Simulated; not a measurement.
## Charge state −2 of Zn_Si in SiO2 (P3_121)

One charge state (−2) of a substitutional impurity in SiO2 (P3_121), run in a cell of 72 host atoms with 1 Si taken out and 1 Zn put in.

Program: an electronic-structure code. Level of theory: plane-wave PAW DFT, r2SCAN; relaxation and single points of a defect supercell at fixed charge in a uniform background. Results are calculated unless marked as measured.

## Step 1: The starting structure

The cell holds 72 atoms: 23 Si, 48 O and 1 Zn. Its edges and angles: a = 9.842 Å, b = 9.842 Å, c = 10.833 Å, α = 90.0°, β = 90.0°, γ = 120.0°. It derives from SiO2 (space group P3_121). Nearest the centre at fractional (0.266, 0.266, 0.500): Zn10 at 0.00 Å, O9 at 1.61 Å, O14 at 1.61 Å, O16 at 1.62 Å, O4 at 1.62 Å, Si30 at 3.06 Å, Si38 at 3.06 Å, Si12 at 3.06 Å. The cell carries charge −2.

Structure file:

```xyz
72
Lattice="9.8422 0.0000 0.0000 -4.9211 8.5236 0.0000 0.0000 0.0000 10.8331" Properties=species:S:1:pos:R:3 pbc="T T T"
Si    1.3066    2.2631    0.0000
Si   -1.1539    1.9987    3.6110
Si    2.3079    0.0000    1.8055
O     0.3072    1.7610    4.2497
O     0.7818    3.6474    0.6387
O    -1.0891    3.1152    2.4442
O     1.3715    1.1466    1.1668
O     3.2424    0.6144    2.9723
O     2.7678    2.5008    4.7778
Zn    1.3066    2.2631    5.4165
Si   -1.1539    1.9987    9.0276
Si    2.3079    0.0000    7.2220
O     0.3072    1.7610    9.6663
O     0.7818    3.6474    6.0552
O    -1.0891    3.1152    7.8608
O     1.3715    1.1466    6.5833
O     3.2424    0.6144    8.3889
O     2.7678    2.5008   10.1944
Si   -1.1539    6.5249    0.0000
Si   -3.6145    6.2605    3.6110
Si   -0.1527    4.2618    1.8055
O    -2.1533    6.0228    4.2497
O    -1.6787    7.9092    0.6387
O    -3.5496    7.3770    2.4442
O    -1.0891    5.4084    1.1668
O     0.7818    4.8762    2.9723
O     0.3072    6.7626    4.7778
Si   -1.1539    6.5249    5.4165
Si   -3.6145    6.2605    9.0276
Si   -0.1527    4.2618    7.2220
O    -2.1533    6.0228    9.6663
O    -1.6787    7.9092    6.0552
O    -3.5496    7.3770    7.8608
O    -1.0891    5.4084    6.5833
O     0.7818    4.8762    8.3889
O     0.3072    6.7626   10.1944
Si    6.2277    2.2631    0.0000
Si    3.7672    1.9987    3.6110
Si    7.2290    0.0000    1.8055
O     5.2283    1.7610    4.2497
O     5.7029    3.6474    0.6387
O     3.8320    3.1152    2.4442
O     6.2926    1.1466    1.1668
O     8.1635    0.6144    2.9723
O     7.6889    2.5008    4.7778
Si    6.2277    2.2631    5.4165
Si    3.7672    1.9987    9.0276
Si    7.2290    0.0000    7.2220
O     5.2283    1.7610    9.6663
O     5.7029    3.6474    6.0552
O     3.8320    3.1152    7.8608
O     6.2926    1.1466    6.5833
O     8.1635    0.6144    8.3889
O     7.6889    2.5008   10.1944
Si    3.7672    6.5249    0.0000
Si    1.3066    6.2605    3.6110
Si    4.7684    4.2618    1.8055
O     2.7678    6.0228    4.2497
O     3.2424    7.9092    0.6387
O     1.3715    7.3770    2.4442
O     3.8320    5.4084    1.1668
O     5.7029    4.8762    2.9723
O     5.2283    6.7626    4.7778
Si    3.7672    6.5249    5.4165
Si    1.3066    6.2605    9.0276
Si    4.7684    4.2618    7.2220
O     2.7678    6.0228    9.6663
O     3.2424    7.9092    6.0552
O     1.3715    7.3770    7.8608
O     3.8320    5.4084    6.5833
O     5.7029    4.8762    8.3889
O     5.2283    6.7626   10.1944
```

The host's dielectric constants go in as inputs: (2.49, 2.49, 2.52) for the electrons alone, (4.64, 4.64, 4.86) with the ions, computed on the host (DFPT, PBEsol, on the r2SCAN cell), and a cell off the functional's own equilibrium shifts the ionic part.

The cell's shortest repeat is 9.8 Å.

## Step 2: Geometry, r2SCAN

Random displacements of about 0.05 Å break the site symmetry at the start, so that the relaxation can reach a distorted minimum if there is one. Forces are taken at one point at (¼, ¼, ¼). The cell holds 2 electrons more than the neutral one, with a uniform background that keeps it neutral on the whole.

File qm2.relax/input.yaml:

```yaml
crystal:
  lattice:
    - [4.92110207, 0.0, 0.0]
    - [-2.46055103, 4.2617994, 0.0]
    - [0.0, 0.0, 5.41653476]
  atoms:
    - { symbol: Si, position: [0.53102872, 0.53102872, 0.0] }
    - { symbol: Si, position: [0.0, 0.46897128, 0.66666667] }
    - { symbol: Si, position: [0.46897128, 0.0, 0.33333333] }
    - { symbol: O, position: [0.26903805, 0.413213, 0.78458424] }
    - { symbol: O, position: [0.586787, 0.85582505, 0.11791757] }
    - { symbol: O, position: [0.14417495, 0.73096195, 0.4512509] }
    - { symbol: O, position: [0.413213, 0.26903805, 0.21541576] }
    - { symbol: O, position: [0.73096195, 0.14417495, 0.5487491] }
    - { symbol: O, position: [0.85582505, 0.586787, 0.88208243] }
  supercell: [2, 2, 2]
  defects: [{ substitution: { at: 9, symbol: Zn } }]
total_charge: -2
basis:
  ecutwfc: 500
  xc_grid: 2
hamiltonian:
  xc: r2scan
  pseudopotentials: { kind: paw, paw: { folder: soft_1 } }
kpoints:
  mp_grid: { grid: [1, 1, 1], shift: [0.25, 0.25, 0.25] }
scf:
  occupations: { method: fixed }
  max_iter: 100
output:
  forces: true
  charged_corrections: { epsilon: [2.49, 2.49, 2.52], static_epsilon: [4.64, 4.64, 4.86] }
relax:
  f_tol: 0.02
  max_steps: 80
  random_displacement: { amplitude: 0.05, seed: 6927 }
checkpoint:
  write: "../qm2.relax.run"
  compress: false
  write_wavefunctions: true
  write_every: 100000
```

Launch:

```bash
dft run input.yaml --threads 4 --pin off --max-ram 15073MiB --backend cpu --events-out ev --progress --plain --runs-dir out
```

Numbers of over 12 decimals in the logs are rounded to 6 here.

Log:

```text
[... repeated set-up lines and file paths are left out, and long positions are rounded to six places ...]
Engine: dft, x86_64-unknown-linux-gnu
Pseudopotentials: kind: paw
Pseudopotential: Si, paw, valence charge 4, recommended cutoff 500 eV (meta_gga), soft_1/Si.paw
Pseudopotential: O, paw, valence charge 6, recommended cutoff 500 eV (meta_gga), soft_1/O.paw
Pseudopotential: Zn, paw, valence charge 12, recommended cutoff 500 eV (meta_gga), soft_1/Zn.paw
Functional definition: r2SCAN
  parameter k0 = 0.174
  parameter k1 = 0.065
  parameter a1 = 4.9479
  exchange = r2scan_x(k0 = k0, k1 = k1, a1 = a1)
  correlation = r2scan_c
Crystal: 72 atoms, lattice volume = 908.797 Å³
Basis set: ecut = 500 eV, 23025 PW (Γ), exchange–correlation on 144×144×160 points (8 copies of the dense FFT grid, shifted against one another)
Bands: 269, of which v1, the nominal top of the filled ones, is band 197 counted from 1 (196 counted from 0)
Symmetry: 1 space group operations
k-points: 1
Non-local potential: Si, projectors of the file, l = 0: 2, l = 1: 2, l = 2: 1
Non-local potential: O, projectors of the file, l = 0: 2, l = 1: 2, l = 2: 1
Non-local potential: Zn, projectors of the file, l = 0: 2, l = 1: 2, l = 2: 3, l = 3: 1
PAW form: soft (Blöchl's): semilocal exchange-correlation on the pseudo side does not see the compensation charge
PAW frozen core: Si, regenerated for the run's functional (the file was generated under x = pbe(κ = 0.804, μ = 0.219515), c = pbe(β = 0.066725))
PAW frozen core: O, regenerated for the run's functional (the file was generated under x = pbe(κ = 0.804, μ = 0.219515), c = pbe(β = 0.066725))
PAW frozen core: Zn, regenerated for the run's functional (the file was generated under x = pbe(κ = 0.804, μ = 0.219515), c = pbe(β = 0.066725))
PAW one-centre angular grid: Si, 302 points (default); XC on 160 Gauss nodes
PAW one-centre angular grid: O, 302 points (default); XC on 160 Gauss nodes
PAW one-centre angular grid: Zn, 590 points (default); XC on 160 Gauss nodes
Initial density: superposition of atomic densities (chi_scale 0.1, normalization cell, long waves kept (reshape's long-wave potential 0.40 eV rms))
Initial wavefunctions: pseudopotential atomic-orbital guess
Functional: x = r2scan, c = r2scan; τ floored in thin density (d = 2e-4 eV/Å³)
SCF iter   1: F=—  HF=-45414.024038 eV  |F-HF|=—  |Δ(HF+E_count)|=         —  Δρ=1.26e-1  dr2=1.43e2  dr2_τ=1.56e1  ethr=3.10e-3  ⟨swp⟩=5.0  Hψ=985  notcnv=0  defer=69
preconditioner: auto → Resta (q_TF=auto, 2.374 Å⁻¹)  ε∞=2.6  [insulator: Δε(μ)=8.101 eV  Ē_g=19.230 eV  n_scr=212 (ndim 8)  ℏωp=24.4 eV  f_vac=0.006  ε∞_Penn≈2.6]
SCF iter   2: F=—  HF=-45381.154171 eV  |F-HF|=—  |Δ(HF+E_count)|=    3.29e1  Δρ=4.36e-2  dr2=1.11e1  dr2_τ=2.57e0  ethr=3.10e-3  ⟨swp⟩=3.0  Hψ=631  notcnv=0  defer=69
SCF iter   3: F=—  HF=-45382.893128 eV  |F-HF|=—  |Δ(HF+E_count)|=    1.74e0  Δρ=2.16e-2  dr2=2.97e0  dr2_τ=1.69e-1  ethr=2.82e-3  ⟨swp⟩=3.0  Hψ=389  notcnv=0  defer=69
SCF iter   4: F=—  HF=-45383.413598 eV  |F-HF|=—  |Δ(HF+E_count)|=   5.20e-1  Δρ=1.31e-2  dr2=8.97e-1  dr2_τ=9.47e-3  ethr=7.54e-4  ⟨swp⟩=3.0  Hψ=440  notcnv=0  defer=70
SCF iter   5: F=—  HF=-45383.146171 eV  |F-HF|=—  |Δ(HF+E_count)|=   2.67e-1  Δρ=2.07e-3  dr2=3.13e-2  dr2_τ=3.16e-3  ethr=2.28e-4  ⟨swp⟩=3.0  Hψ=379  notcnv=0  defer=70
SCF iter   6: F=—  HF=-45383.156626 eV  |F-HF|=—  |Δ(HF+E_count)|=   1.05e-2  Δρ=6.44e-4  dr2=3.34e-3  dr2_τ=3.40e-4  ethr=7.95e-6  ⟨swp⟩=3.0  Hψ=443  notcnv=0  defer=70
SCF iter   7: F=—  HF=-45383.158511 eV  |F-HF|=—  |Δ(HF+E_count)|=   1.89e-3  Δρ=2.88e-4  dr2=5.21e-4  dr2_τ=5.65e-5  ethr=8.47e-7  ⟨swp⟩=2.0  Hψ=391  notcnv=0  defer=70
SCF iter   8: F=—  HF=-45383.158810 eV  |F-HF|=—  |Δ(HF+E_count)|=   2.99e-4  Δρ=1.24e-4  dr2=9.48e-5  dr2_τ=5.15e-6  ethr=1.32e-7  ⟨swp⟩=3.0  Hψ=361  notcnv=0  defer=70
SCF iter   9: F=-45383.158814 eV  HF=-45383.158820 eV  |F-HF|=6.23e-6  |Δ(HF+E_count)|=   1.03e-5  Δρ=3.42e-5  dr2=8.54e-6  dr2_τ=8.56e-7  ethr=2.54e-9  ⟨swp⟩=4.0  Hψ=1032  notcnv=0
SCF 1 converged in 9 iterations: F = -45383.158814 eV  dr2 = 8.54e-6
  greatest PAW one-centre occupation: 0.989 electrons in one spin orbital (limit 2), on the Zn atom at site 9 (counted from 0), in its partial waves of l = 2
relax step   1: F+E_penalty+E_count = -45383.15881420 eV  Δ(F+E_penalty+E_count) = +0.000e0 eV  max|allowed force component| = 1.137e1 eV/Å  Δτ_max = 0.0000 Å  (9 SCF iters, dr2 threshold 1.00e-5 eV, accepted)
[... the SCF cycles and remarks between the steps are left out from here to the last step ...]
relax step   2: F+E_penalty+E_count = -45389.08464174 eV  Δ(F+E_penalty+E_count) = -5.926e0 eV  max|allowed force component| = 5.572e0 eV/Å  Δτ_max = 0.1328 Å  (6 SCF iters, dr2 threshold 1.00e-4 eV, accepted)
relax step   3: F+E_penalty+E_count = -45392.17143072 eV  Δ(F+E_penalty+E_count) = -3.087e0 eV  max|allowed force component| = 9.307e-1 eV/Å  Δτ_max = 0.1851 Å  (7 SCF iters, dr2 threshold 1.00e-4 eV, accepted)
relax step   4: F+E_penalty+E_count = -45392.72752449 eV  Δ(F+E_penalty+E_count) = -5.561e-1 eV  max|allowed force component| = 4.859e-1 eV/Å  Δτ_max = 0.2000 Å  (7 SCF iters, dr2 threshold 5.41e-5 eV, accepted)
relax step   5: F+E_penalty+E_count = -45392.75934500 eV  Δ(F+E_penalty+E_count) = -3.182e-2 eV  max|allowed force component| = 5.191e-1 eV/Å  Δτ_max = 0.1263 Å  (7 SCF iters, dr2 threshold 1.48e-5 eV, accepted)
relax step   6: F+E_penalty+E_count = -45392.84227870 eV  Δ(F+E_penalty+E_count) = -8.293e-2 eV  max|allowed force component| = 1.402e-1 eV/Å  Δτ_max = 0.1209 Å  (7 SCF iters, dr2 threshold 7.34e-5 eV, accepted)
relax step   7: F+E_penalty+E_count = -45392.84717225 eV  Δ(F+E_penalty+E_count) = -4.894e-3 eV  max|allowed force component| = 2.915e-2 eV/Å  Δτ_max = 0.0141 Å  (7 SCF iters, dr2 threshold 1.43e-6 eV, accepted)
relax step   8: F+E_penalty+E_count = -45392.84752956 eV  Δ(F+E_penalty+E_count) = -3.573e-4 eV  max|allowed force component| = 3.159e-2 eV/Å  Δτ_max = 0.0067 Å  (7 SCF iters, accepted)
SCF iter   1: F=—  HF=-45392.846850 eV  |F-HF|=—  |Δ(HF+E_count)|=         —  Δρ=1.33e-4  dr2=1.63e-4  dr2_τ=1.51e-3  ethr=2.97e-7  ⟨swp⟩=4.0  Hψ=534  notcnv=0  defer=70
SCF iter   2: F=—  HF=-45392.846911 eV  |F-HF|=—  |Δ(HF+E_count)|=   6.06e-5  Δρ=8.08e-5  dr2=5.82e-5  dr2_τ=1.80e-6  ethr=4.13e-8  ⟨swp⟩=2.0  Hψ=454  notcnv=0  defer=70
SCF iter   3: F=—  HF=-45392.847645 eV  |F-HF|=—  |Δ(HF+E_count)|=   7.34e-4  Δρ=3.35e-5  dr2=6.52e-6  dr2_τ=1.24e-6  ethr=1.48e-8  ⟨swp⟩=2.0  Hψ=375  notcnv=0  defer=68
SCF iter   4: F=—  HF=-45392.847644 eV  |F-HF|=—  |Δ(HF+E_count)|=   6.26e-7  Δρ=1.22e-5  dr2=7.70e-7  dr2_τ=7.99e-8  ethr=1.65e-9  ⟨swp⟩=2.0  Hψ=359  notcnv=0  defer=68
SCF iter   5: F=—  HF=-45392.847645 eV  |F-HF|=—  |Δ(HF+E_count)|=   2.22e-7  Δρ=4.59e-6  dr2=1.51e-7  dr2_τ=2.11e-8  ethr=1.95e-10  ⟨swp⟩=2.0  Hψ=375  notcnv=0  defer=68
SCF iter   6: F=-45392.847645 eV  HF=-45392.847645 eV  |F-HF|=2.17e-8  |Δ(HF+E_count)|=   1.73e-8  Δρ=2.31e-6  dr2=2.83e-8  dr2_τ=2.73e-9  ethr=2.54e-11  ⟨swp⟩=5.0  Hψ=924  notcnv=0
SCF 9 converged in 6 iterations: F = -45392.847645 eV  dr2 = 2.83e-8
relax step   9: F+E_penalty+E_count = -45392.84764460 eV  Δ(F+E_penalty+E_count) = -1.150e-4 eV  max|allowed force component| = 6.347e-3 eV/Å  Δτ_max = 0.0015 Å  (6 SCF iters, accepted)
NSCF: frozen V_eff on 1 k-points
the band table was solved once a step of the walk had ended and its energy, with any forces and stress, was formed, with the checks that follow a solve (1473 applications of the Hamiltonian). They found nothing against the state; [...]
iter 1 solved again at ethr=7.20e-12 eV; its pass at ethr=3.10e-3 eV (dr2=2.84e-8 eV) is discarded
SCF iter   1: F=—  HF=-45392.847645 eV  |F-HF|=—  |Δ(HF+E_count)|=         —  Δρ=2.31e-6  dr2=2.83e-8  dr2_τ=2.73e-9  ethr=7.20e-12  ⟨swp⟩=1.0  Hψ=749  notcnv=0
SCF iter   2: F=-45392.847645 eV  HF=-45392.847645 eV  |F-HF|=2.92e-9  |Δ(HF+E_count)|=   4.98e-9  Δρ=9.36e-7  dr2=4.91e-9  dr2_τ=2.87e-10  ethr=7.18e-12  ⟨swp⟩=4.0  Hψ=728  notcnv=0
SCF 10 converged in 2 iterations: F = -45392.847645 eV  dr2 = 4.91e-9
NSCF: frozen V_eff on 1 k-points
the band table was solved once a step of the walk had ended and its energy, with any forces and stress, was formed, with the checks that follow a solve (941 applications of the Hamiltonian). They found nothing against the state; [...]
SCF converged after 2 iterations
Free energy (F): -45392.847645 eV
Harris-Foulkes:  -45392.847645 eV  (|F-HF|=2.92e-9)
Internal energy: -45392.847645 eV  (E = F + TS)
E sigma→0 (E₀):  -45392.847645 eV
Fermi energy:    3.784075 eV
--- Per-component energies (eV) ---
  E_band       = -1881.490475
  E_kinetic    = 9522.281344
  E_local      = -25704.536011  (includes V_loc(G=0)·N_el)
  E_nonlocal   = 3810.011826
  E_hartree    = 9528.299959
  E_xc         = -4755.136404
  E_vxc        = -6245.906028  (∫ρ·V_xc dr)
  E_paw        = -21805.967875  (= ΣΔE_a)
  E_vpaw       = -2710.283102  (= ΣTr[D̂ρ^β])
  E_aug_tail   = 0.013613  (compensation charges beyond the density's cutoff)
  E_vtau       = 390.326407  (kinetic-family band-sum trace: ∫τ·v_τ [+ j·A + Jᵃ·Aᵃ] dr)
  E_ewald      = -15984.340343
  E_core_change = -3.473752  (= ΣΔE_core)
  E_smearing   = -0.000000  (= −TS)
  E_closure    = 0.000000  (closes the sum)
  E_deformation_potential = -23.664809  (in the stress; not in F)
  Σ components = -45392.847645   (vs F -45392.847645, Δ=0.00e0)
--- Forces (eV/Å), atoms counted from 1 ---
  atom   1  Si    -0.00007403    -0.00043248    -0.00053516
  atom   2  Si     0.00184507     0.00054862     0.00414310
  [... 1 atom left out ...]
  atom   4  O     -0.00104550    -0.00010236    -0.00308669
  [... 4 atoms left out ...]
  atom   9  O      0.00018810    -0.00091861    -0.00277433
  atom  10  Zn     0.00056361     0.00104928     0.00049758
  [... 1 atom left out ...]
  atom  12  Si    -0.00093182     0.00252783    -0.00352583
  [... 1 atom left out ...]
  atom  14  O     -0.00096635     0.00012137     0.00260326
  [... 1 atom left out ...]
  atom  16  O      0.00141349    -0.00128739     0.00259933
  [... 13 atoms left out ...]
  atom  30  Si     0.00010042     0.00132039    -0.00582686
  [... 1 atom left out ...]
  atom  32  O     -0.00013735    -0.00046885     0.00008391
  [... 5 atoms left out ...]
  atom  38  Si     0.00172267     0.00082387     0.00610267
  [... 34 atoms left out ...]
  max |Σ_I F_I| component: 2.53e-3 eV/Å
--- Charged-cell corrections in eV (Makov–Payne, q = -2.000 e, ε = [4.640, 4.640, 4.860]) ---
  F (periodic)     = -45392.847645  (uncorrected; the corrections below are reported, never added to it)
  E_corr1          = +1.791898  (monopole, q²α_M/2ε̄L, of the cell on which ε is isotropic)
  F Makov-Payne    = -45391.055747  (F + E_corr1; no measured alignment; for a localised charge, not one spread in a band: unchecked)
  no potential alignment in this run, which stands beside a crystal: run the host's input off dft write-host-input, and read the two finished runs by dft place-levels (neither reads a slab, a wire or a sheet, whose cell leaves a vacuum)
--- Band table (eV) ---
  k-point 0: bands = ["-18.3767", "-18.2054", "-18.1709", "-18.1360", [... 261 left out ...] "14.9192", "14.9655", "15.0131", "15.0653"]
--- Relaxed structure (9 steps of the walk, 9 accepted, 0 SCFs on fresh bases) ---
  F+E_penalty+E_count = -45392.84764460 eV   max|allowed force component| = 6.347e-3 eV/Å
  atoms:
    - { symbol: Si, position: [0.269107, 0.270055, -0.000443] }
    - { symbol: Si, position: [0.008484, 0.225225, 0.328014] }
    [... 1 atom left out ...]
    - { symbol: O, position: [0.144258, 0.193634, 0.361094] }
    [... 4 atoms left out ...]
    - { symbol: O, position: [0.479758, 0.308126, 0.452872] }
    - { symbol: Zn, position: [0.282650, 0.283592, 0.499571] }
    [... 1 atom left out ...]
    - { symbol: Si, position: [0.224268, 0.009401, 0.671098] }
    [... 1 atom left out ...]
    - { symbol: O, position: [0.307203, 0.480686, 0.546324] }
    [... 1 atom left out ...]
    - { symbol: O, position: [0.192645, 0.145157, 0.638027] }
    [... 13 atoms left out ...]
    - { symbol: Si, position: [0.235754, 0.516833, 0.661412] }
    [... 1 atom left out ...]
    - { symbol: O, position: [0.283571, 0.943079, 0.556062] }
    [... 5 atoms left out ...]
    - { symbol: Si, position: [0.515888, 0.236738, 0.337734] }
    [... 34 atoms left out ...]
```

The job ended after 3.3 min (4 threads of Intel Xeon Platinum 8259CL at 2.50GHz (Skylake/Cascade Lake), shared host; peak memory 2.3 GiB).

The steps of the relaxation:

| step | energy less that of the first step (eV) | largest force component (eV/Å) |
| --- | --- | --- |
| 1 | 0.0000 | 11.3700 |
| 2 | -5.9258 | 5.5719 |
| 3 | -9.0126 | 0.9307 |
| 4 | -9.5687 | 0.4859 |
| 5 | -9.6005 | 0.5191 |
| 6 | -9.6835 | 0.1402 |
| 7 | -9.6884 | 0.0291 |
| 8 | -9.6887 | 0.0316 |
| 9 | -9.6888 | 0.0063 |

The atoms that moved most (Å, from the sites as typed, ahead of the random displacement, the mean shift of all atoms taken out):

```
atom      dx      dy      dz  length
  O9   0.445   0.123   0.133   0.481
 O14  -0.116   0.447  -0.132   0.480
  O4   0.167  -0.114  -0.333   0.390
 O16  -0.182   0.088   0.333   0.390
 O40   0.260  -0.031  -0.181   0.318
 O34  -0.157   0.210   0.181   0.318
 O45   0.191  -0.079   0.026   0.209
 O32  -0.164   0.126  -0.027   0.208
```

The largest force component ends at 0.0063 eV/Å, within the tolerance of 0.02 eV/Å. The energy fell by 9.69 eV, counted from the randomly displaced start.

Neighbours of Zn10 at the end:

```
atom  distance (Å)
 O14         1.900
  O9         1.900
  O4         1.919
 O16         1.919
Si12         3.085
 Si2         3.085
Si38         3.101
Si30         3.101
```

(Part 1 of 2 ends here.)

[Logs are printed without paths, hosts, clocks, repeated set-up lines and the standing remarks that a program may print on its own settings, such as how far it seeks lower states.]

[Hosts, paths, dates, database ids (printed as entryN), source tags and the programs' standing remarks are cut or masked in the printed files.]

[A defect's name tells the site on which it was built; relaxed atoms can leave that site.]

[For some hosts the program warned that the k-mesh of the response run may be too coarse for force constants and the static dielectric constant; such warnings are not shown here.]
